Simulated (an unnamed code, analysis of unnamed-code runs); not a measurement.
**V_O (site 2) (0) in a 144-atom cell of Li2Si2O5 (Ccc2)**

One charge state (0) of a vacancy in Li2Si2O5 (Ccc2), run in a cell of 144 host atoms with 1 O taken out.

Program: the unnamed code. Level of theory: plane-wave PAW DFT, PBEsol; relaxation and single points of a defect supercell. Results are calculated unless marked as measured.

### Step 1. The starting structure

The cell holds 143 atoms: 32 Li, 32 Si and 79 O. Cell: a = 11.652 Å, b = 14.671 Å, c = 9.579 Å, α = 90.0°, β = 90.0°, γ = 90.0°. It derives from Li2Si2O5 (space group Ccc2). Nearest the centre at fractional (0.453, 0.363, 0.465): Si16 at 1.66 Å, Si118 at 1.66 Å, Li39 at 2.04 Å, O102 at 2.64 Å, O138 at 2.64 Å, O132 at 2.65 Å, O24 at 2.67 Å, O22 at 2.67 Å.

Screening for the image-charge correction: ε∞ = (2.52, 2.54, 2.57), ε0 = (5.05, 4.97, 5.61), from a response run on this crystal (DFPT, PBEsol) at that run's own cell.

The cell's shortest repeat is 9.6 Å.

### Step 2. Relaxing the atoms, PBEsol

Each atom starts 0.08 Å or so off its site in a random direction. Forces are taken at the zone centre alone.

File q0.relax_smeared/input.yaml:

```yaml
crystal:
  lattice:
    - [-5.82605845, 0.0, 0.0]
    - [0.0, 14.67097031, 0.0]
    - [0.0, 0.0, -4.78970753]
  atoms:
    - { symbol: Li, position: [0.1520884, 0.05748751, 0.5963174] }
    - { symbol: Li, position: [0.6520884, 0.55748751, 0.5963174] }
    - { symbol: Li, position: [0.1520884, 0.94251249, 0.0963174] }
    - { symbol: Li, position: [0.6520884, 0.44251249, 0.0963174] }
    - { symbol: Li, position: [0.3479116, 0.55748751, 0.0963174] }
    - { symbol: Li, position: [0.8479116, 0.05748751, 0.0963174] }
    - { symbol: Li, position: [0.3479116, 0.44251249, 0.5963174] }
    - { symbol: Li, position: [0.8479116, 0.94251249, 0.5963174] }
    - { symbol: Si, position: [0.34408784, 0.14774883, 0.09358496] }
    - { symbol: Si, position: [0.84408784, 0.64774883, 0.09358496] }
    - { symbol: Si, position: [0.15591216, 0.35225117, 0.09358496] }
    - { symbol: Si, position: [0.65591216, 0.85225117, 0.09358496] }
    - { symbol: Si, position: [0.15591216, 0.64774883, 0.59358496] }
    - { symbol: Si, position: [0.65591216, 0.14774883, 0.59358496] }
    - { symbol: Si, position: [0.34408784, 0.85225117, 0.59358496] }
    - { symbol: Si, position: [0.84408784, 0.35225117, 0.59358496] }
    - { symbol: O, position: [0.33174718, 0.57100984, 0.49888785] }
    - { symbol: O, position: [0.83174718, 0.07100984, 0.49888785] }
    - { symbol: O, position: [0.33174718, 0.42899016, 0.99888785] }
    - { symbol: O, position: [0.83174718, 0.92899016, 0.99888785] }
    - { symbol: O, position: [0.25, 0.75, 0.53445223] }
    - { symbol: O, position: [0.75, 0.25, 0.53445223] }
    - { symbol: O, position: [0.16825282, 0.92899016, 0.49888785] }
    - { symbol: O, position: [0.66825282, 0.42899016, 0.49888785] }
    - { symbol: O, position: [0.25, 0.25, 0.03445223] }
    - { symbol: O, position: [0.75, 0.75, 0.03445223] }
    - { symbol: O, position: [0.40512966, 0.8628393, 0.93031634] }
    - { symbol: O, position: [0.90512966, 0.3628393, 0.93031634] }
    - { symbol: O, position: [0.40512966, 0.1371607, 0.43031634] }
    - { symbol: O, position: [0.90512966, 0.6371607, 0.43031634] }
    - { symbol: O, position: [0.09487034, 0.3628393, 0.43031634] }
    - { symbol: O, position: [0.59487034, 0.8628393, 0.43031634] }
    - { symbol: O, position: [0.09487034, 0.6371607, 0.93031634] }
    - { symbol: O, position: [0.59487034, 0.1371607, 0.93031634] }
    - { symbol: O, position: [0.16825282, 0.07100984, 0.99888785] }
    - { symbol: O, position: [0.66825282, 0.57100984, 0.99888785] }
  supercell: [2, 1, 2]
  defects: [{ vacancy: 27 }]
basis:
  ecutwfc: 420
  xc_grid: 2
hamiltonian:
  xc: pbesol
kpoints:
  mp_grid: { grid: [1, 1, 1] }
scf:
  occupations: { method: fermi_dirac, width: 0.01 }
  max_iter: 80
output:
  forces: true
  charged_corrections: { epsilon: [2.52, 2.54, 2.57], static_epsilon: [5.05, 4.97, 5.61] }
relax:
  f_tol: 0.01
  max_steps: 80
  random_displacement: { amplitude: 0.08, seed: 8 }
checkpoint:
  write: "../q0.relax_smeared.run"
  compress: false
  write_wavefunctions: true
  write_every: 100000
```

Launch:

```
dft run input.yaml --threads 4 --pin off --max-ram 7536MiB --backend cpu --events-out ev --progress --plain --runs-dir out
```

Numbers of over 12 decimals in the logs are rounded to 6 here.

What it wrote:

```text
[... repeated set-up lines and file paths are left out, and long positions are rounded to six places ...]
Engine: dft, x86_64-unknown-linux-gnu
Pseudopotentials: kind: paw
Pseudopotential: Li, paw, valence charge 3, recommended cutoff 420 eV (normal), Li.paw
Pseudopotential: Si, paw, valence charge 4, recommended cutoff 420 eV (normal), Si.paw
Pseudopotential: O, paw, valence charge 6, recommended cutoff 420 eV (normal), O.paw
Functional definition: PBEsol
  exchange = pbesol_x
  correlation = pbesol_c
Crystal: 143 atoms, lattice volume = 1637.581 Å³
Basis set: ecut = 420 eV, 31987 PW (Γ), exchange–correlation on 160×200×144 points (8 copies of the dense FFT grid, shifted against one another)
Bands: 492, of which v1, the nominal top of the filled ones, is band 349 counted from 1 (348 counted from 0)
Symmetry: 1 space group operations
k-points: 1
Non-local potential: Li, projectors of the file, l = 0: 3, l = 1: 2, l = 2: 1
Non-local potential: Si, projectors of the file, l = 0: 2, l = 1: 2, l = 2: 2
Non-local potential: O, projectors of the file, l = 0: 2, l = 1: 2, l = 2: 1
PAW form: soft (Blöchl's): semilocal exchange-correlation on the pseudo side does not see the compensation charge
PAW frozen core: Si, regenerated for the run's functional, and the local potential with it (the file was generated under x = pbe(κ = 0.804, μ = 0.219515), c = pbe(β = 0.066725))
PAW frozen core: O, regenerated for the run's functional, and the local potential with it (the file was generated under x = pbe(κ = 0.804, μ = 0.219515), c = pbe(β = 0.066725))
PAW one-centre angular grid: Li, 110 points (default); XC on 64 Gauss nodes
PAW one-centre angular grid: Si, 110 points (default); XC on 64 Gauss nodes
PAW one-centre angular grid: O, 110 points (default); XC on 64 Gauss nodes
Initial density: superposition of atomic densities (neutral atoms: chi_scale 0, normalization atom), corrected by the library's trained network
Initial wavefunctions: pseudopotential atomic-orbital guess
Functional: x = pbesol(κ = 0.804, μ = 0.123457), c = pbesol(β = 0.046)
SCF iter   1: F=—  HF=-70857.144165 eV  |F-HF|=—  |Δ(HF+E_count)|=         —  Δρ=1.16e-2  dr2=1.79e0  ethr=1.77e-3  ⟨swp⟩=6.0  Hψ=2191  notcnv=0  defer=70
preconditioner: auto → Resta (q_TF=auto, 2.367 Å⁻¹)  ε∞=3.1  [insulator: Δε(μ)=3.550 eV  Ē_g=16.053 eV  σ=0.010 eV  W_gap=1.00  n_scr=368 (ndim 8)  ℏωp=23.1 eV  f_vac=0.112  D(μ)=0.00/eV (n_scr^D=0)  ε∞_Penn≈3.1]
SCF iter   2: F=—  HF=-70856.634230 eV  |F-HF|=—  |Δ(HF+E_count)|=   5.10e-1  Δρ=2.18e-3  dr2=4.85e-2  ethr=2.56e-4  ⟨swp⟩=2.0  Hψ=816  notcnv=0  defer=136
SCF iter   3: F=—  HF=-70856.629313 eV  |F-HF|=—  |Δ(HF+E_count)|=   4.92e-3  Δρ=8.80e-4  dr2=1.39e-2  ethr=6.94e-6  ⟨swp⟩=3.0  Hψ=617  notcnv=0  defer=136
SCF iter   4: F=—  HF=-70856.630590 eV  |F-HF|=—  |Δ(HF+E_count)|=   1.28e-3  Δρ=6.20e-4  dr2=5.88e-3  ethr=1.99e-6  ⟨swp⟩=3.0  Hψ=606  notcnv=0  defer=136
SCF iter   5: F=—  HF=-70856.630147 eV  |F-HF|=—  |Δ(HF+E_count)|=   4.43e-4  Δρ=1.21e-4  dr2=3.98e-4  ethr=8.43e-7  ⟨swp⟩=2.0  Hψ=605  notcnv=0  defer=136
SCF iter   6: F=—  HF=-70856.630527 eV  |F-HF|=—  |Δ(HF+E_count)|=   3.80e-4  Δρ=6.87e-5  dr2=6.85e-5  ethr=5.70e-8  ⟨swp⟩=2.0  Hψ=827  notcnv=0  defer=136
SCF iter   7: F=—  HF=-70856.630534 eV  |F-HF|=—  |Δ(HF+E_count)|=   7.26e-6  Δρ=1.87e-5  dr2=5.71e-6  ethr=9.81e-9  ⟨swp⟩=2.0  Hψ=673  notcnv=0  defer=136
SCF iter   8: F=-70856.630542 eV  HF=-70856.630541 eV  |F-HF|=5.12e-7  |Δ(HF+E_count)|=   6.94e-6  Δρ=6.49e-6  dr2=7.12e-7  ethr=3.58e-10  ⟨swp⟩=4.0  Hψ=1357  notcnv=0
SCF 1 converged in 8 iterations: F = -70856.630542 eV  dr2 = 7.12e-7
  greatest PAW one-centre occupation: 1.000 electrons in one spin orbital (limit 2), on the Li atom at site 7 (counted from 0), in its partial waves of l = 0
relax step   1: F+E_penalty+E_count = -70856.63054182 eV  Δ(F+E_penalty+E_count) = +0.000e0 eV  max|allowed force component| = 7.538e0 eV/Å  Δτ_max = 0.0000 Å  (8 SCF iters, dr2 threshold 2.50e-6 eV, accepted)
[... the SCF cycles and remarks between the steps are left out from here to the last step ...]
relax step   2: F+E_penalty+E_count = -70863.68904670 eV  Δ(F+E_penalty+E_count) = -7.059e0 eV  max|allowed force component| = 4.227e0 eV/Å  Δτ_max = 0.1904 Å  (6 SCF iters, dr2 threshold 1.00e-4 eV, accepted)
relax step   3: F+E_penalty+E_count = -70867.82083002 eV  Δ(F+E_penalty+E_count) = -4.132e0 eV  max|allowed force component| = 1.517e0 eV/Å  Δτ_max = 0.1934 Å  (7 SCF iters, dr2 threshold 1.00e-4 eV, accepted)
relax step   4: F+E_penalty+E_count = -70868.20273308 eV  Δ(F+E_penalty+E_count) = -3.819e-1 eV  max|allowed force component| = 3.756e-1 eV/Å  Δτ_max = 0.0725 Å  (5 SCF iters, dr2 threshold 1.00e-4 eV, accepted)
relax step   5: F+E_penalty+E_count = -70868.39338054 eV  Δ(F+E_penalty+E_count) = -1.906e-1 eV  max|allowed force component| = 1.050e-1 eV/Å  Δτ_max = 0.0818 Å  (7 SCF iters, dr2 threshold 8.82e-6 eV, accepted)
relax step   6: F+E_penalty+E_count = -70868.40103968 eV  Δ(F+E_penalty+E_count) = -7.659e-3 eV  max|allowed force component| = 1.251e-1 eV/Å  Δτ_max = 0.0403 Å  (7 SCF iters, dr2 threshold 6.89e-7 eV, accepted)
relax step   7: F+E_penalty+E_count = -70868.40321091 eV  Δ(F+E_penalty+E_count) = -2.171e-3 eV  max|allowed force component| = 1.667e-2 eV/Å  Δτ_max = 0.0094 Å  (6 SCF iters, dr2 threshold 1.22e-6 eV, accepted)
SCF iter   1: F=—  HF=-70868.404716 eV  |F-HF|=—  |Δ(HF+E_count)|=         —  Δρ=1.44e-4  dr2=2.39e-4  ethr=3.90e-7  ⟨swp⟩=4.0  Hψ=1124  notcnv=0  defer=135
SCF iter   2: F=—  HF=-70868.404671 eV  |F-HF|=—  |Δ(HF+E_count)|=   4.50e-5  Δρ=7.52e-5  dr2=6.46e-5  ethr=3.42e-8  ⟨swp⟩=2.0  Hψ=567  notcnv=0  defer=135
SCF iter   3: F=—  HF=-70868.403434 eV  |F-HF|=—  |Δ(HF+E_count)|=   1.24e-3  Δρ=3.64e-5  dr2=1.63e-5  ethr=9.26e-9  ⟨swp⟩=2.0  Hψ=706  notcnv=0  defer=135
SCF iter   4: F=—  HF=-70868.403431 eV  |F-HF|=—  |Δ(HF+E_count)|=   3.56e-6  Δρ=7.18e-6  dr2=5.79e-7  ethr=2.34e-9  ⟨swp⟩=2.0  Hψ=627  notcnv=0  defer=135
SCF iter   5: F=—  HF=-70868.403431 eV  |F-HF|=—  |Δ(HF+E_count)|=   2.26e-7  Δρ=3.17e-6  dr2=1.18e-7  ethr=1.43e-11  ⟨swp⟩=4.0  Hψ=1465  notcnv=0
SCF iter   6: F=-70868.403431 eV  HF=-70868.403431 eV  |F-HF|=1.54e-9  |Δ(HF+E_count)|=   1.78e-8  Δρ=1.06e-6  dr2=1.23e-8  ethr=1.43e-11  ⟨swp⟩=4.0  Hψ=1361  notcnv=0
SCF 8 converged in 6 iterations: F = -70868.403431 eV  dr2 = 1.23e-8
relax step   8: F+E_penalty+E_count = -70868.40343074 eV  Δ(F+E_penalty+E_count) = -2.198e-4 eV  max|allowed force component| = 7.616e-3 eV/Å  Δτ_max = 0.0035 Å  (6 SCF iters, accepted)
NSCF: frozen V_eff on 1 k-points
the band table was solved once a step of the walk had ended and its energy, with any forces and stress, was formed, with the checks that follow a solve (2129 applications of the Hamiltonian). They found nothing against the state; [...]
SCF converged after 6 iterations
Free energy (F): -70868.403431 eV
Harris-Foulkes:  -70868.403431 eV  (|F-HF|=1.54e-9)
Internal energy: -70868.403431 eV  (E = F + TS)
E sigma→0 (E₀):  -70868.403431 eV
Fermi energy:    5.431073 eV
--- Per-component energies (eV) ---
  E_band       = -4975.594739
  E_kinetic    = 16191.404669
  E_local      = -41378.115975  (includes V_loc(G=0)·N_el)
  E_nonlocal   = 3544.304872
  E_hartree    = 14721.906732
  E_xc         = -7921.842582
  E_vxc        = -9426.027700  (∫ρ·V_xc dr)
  E_paw        = -28695.221967  (= ΣΔE_a)
  E_vpaw       = -3351.175310  (= ΣTr[D̂ρ^β])
  E_aug_tail   = 0.201760  (compensation charges beyond the density's cutoff)
  E_ewald      = -27334.838624
  E_core_change = 3.797686  (= ΣΔE_core)
  E_smearing   = -0.000000  (= −TS)
  E_closure    = 0.000000  (closes the sum)
  Σ components = -70868.403431   (vs F -70868.403431, Δ=0.00e0)
--- Forces (eV/Å), atoms counted from 1 ---
  atom   1  Li    -0.00032793    -0.00020377    -0.00068306
  atom   2  Li     0.00021691     0.00107858    -0.00123991
  [... 13 atoms left out ...]
  atom  16  Si    -0.00476209    -0.00554991    -0.00512004
  [... 5 atoms left out ...]
  atom  22  O     -0.00229801     0.00162770    -0.00012511
  [... 1 atom left out ...]
  atom  24  O      0.00309648     0.00424606    -0.00094455
  [... 14 atoms left out ...]
  atom  39  Li    -0.00137622    -0.00076404    -0.00017108
  [... 11 atoms left out ...]
  atom  51  Si     0.00579950     0.00431401     0.00158946
  [... 38 atoms left out ...]
  atom  90  O     -0.00056239     0.00175236     0.00200914
  [... 11 atoms left out ...]
  atom 102  O      0.00069440     0.00205588     0.00222246
  [... 15 atoms left out ...]
  atom 118  Si     0.00163625    -0.00204834     0.00344645
  [... 13 atoms left out ...]
  atom 132  O     -0.00243517    -0.00214556     0.00332985
  [... 5 atoms left out ...]
  atom 138  O      0.00030692     0.00067578    -0.00402248
  [... 5 atoms left out ...]
  max |Σ_I F_I| component: 4.09e-5 eV/Å
--- Band table (eV) ---
  k-point 0: bands = ["-39.1140", "-38.9465", "-38.7801", "-38.7508", [... 484 left out ...] "14.6743", "14.6835", "14.7086", "14.8162"]
--- Relaxed structure (8 steps of the walk, 8 accepted, 0 SCFs on fresh bases) ---
  F+E_penalty+E_count = -70868.40343074 eV   max|allowed force component| = 7.616e-3 eV/Å
  atoms:
    - { symbol: Li, position: [0.077016, 0.058404, 0.296156] }
    - { symbol: Li, position: [0.328886, 0.558900, 0.303246] }
    [... 13 atoms left out ...]
    - { symbol: Si, position: [0.441040, 0.351311, 0.317763] }
    [... 5 atoms left out ...]
    - { symbol: O, position: [0.386012, 0.250724, 0.283847] }
    [... 1 atom left out ...]
    - { symbol: O, position: [0.347125, 0.428368, 0.282336] }
    [... 14 atoms left out ...]
    - { symbol: Li, position: [0.317025, 0.448324, 0.542205] }
    [... 11 atoms left out ...]
    - { symbol: Si, position: [0.418343, 0.352654, 0.786693] }
    [... 38 atoms left out ...]
    - { symbol: O, position: [0.662521, 0.430009, 0.489447] }
    [... 11 atoms left out ...]
    - { symbol: O, position: [0.551207, 0.364530, 0.206683] }
    [... 15 atoms left out ...]
    - { symbol: Si, position: [0.570305, 0.351758, 0.521776] }
    [... 13 atoms left out ...]
    - { symbol: O, position: [0.626664, 0.249807, 0.510683] }
    [... 5 atoms left out ...]
    - { symbol: O, position: [0.535756, 0.364414, 0.691088] }
    [... 5 atoms left out ...]
```

Wall time 93 s (4 threads of Intel Xeon Platinum 8488C (Sapphire Rapids), shared host); peak memory 2.6 GiB.

Relaxation path:

```
step  energy less that of the first step (eV)  largest force component (eV/Å)
   1                                   0.0000                          7.5377
   2                                  -7.0585                          4.2267
   3                                 -11.1903                          1.5167
   4                                 -11.5722                          0.3756
   5                                 -11.7628                          0.1050
   6                                 -11.7705                          0.1251
   7                                 -11.7727                          0.0167
   8                                 -11.7729                          0.0076
```

The atoms that moved most (Å, from the sites as typed, ahead of the random displacement, the mean shift of all atoms taken out):

```
 atom      dx      dy      dz  length
  O24  -0.142  -0.009  -0.320   0.351
 Si16  -0.212  -0.014  -0.206   0.296
 O138   0.146   0.023   0.225   0.269
Si118   0.099  -0.007   0.234   0.254
  O22  -0.119   0.011  -0.165   0.203
 Li39   0.115   0.085   0.052   0.152
  Li4  -0.068  -0.035  -0.115   0.138
Li114   0.032  -0.027   0.105   0.113
```

The largest force component ends at 0.0076 eV/Å, within the tolerance of 0.01 eV/Å. The energy fell by 11.77 eV, counted from the randomly displaced start.

Neighbours of the ideal centre at the end:

```
 atom  distance (Å)
 Si16         1.428
Si118         1.484
 Li39         2.148
  O24         2.345
 O138         2.372
  O22         2.515
  O90         2.648
 O132         2.656
```

Among the atoms that came to bonding distance: Si118–Si16 2.47 Å (from 3.01).

(Part 1 of 2 ends here.)

[Logs are printed without paths, hosts, clocks, repeated set-up lines and the standing remarks that a program may print on its own settings, such as how far it seeks lower states.]

[Hosts, paths, dates, database ids (printed as entryN), source tags and the programs' standing remarks are cut or masked in the printed files.]

[A defect's name tells the site on which it was built; relaxed atoms can leave that site.]

[For some hosts the program warned that the k-mesh of the response run may be too coarse for force constants and the static dielectric constant; such warnings are not shown here.]
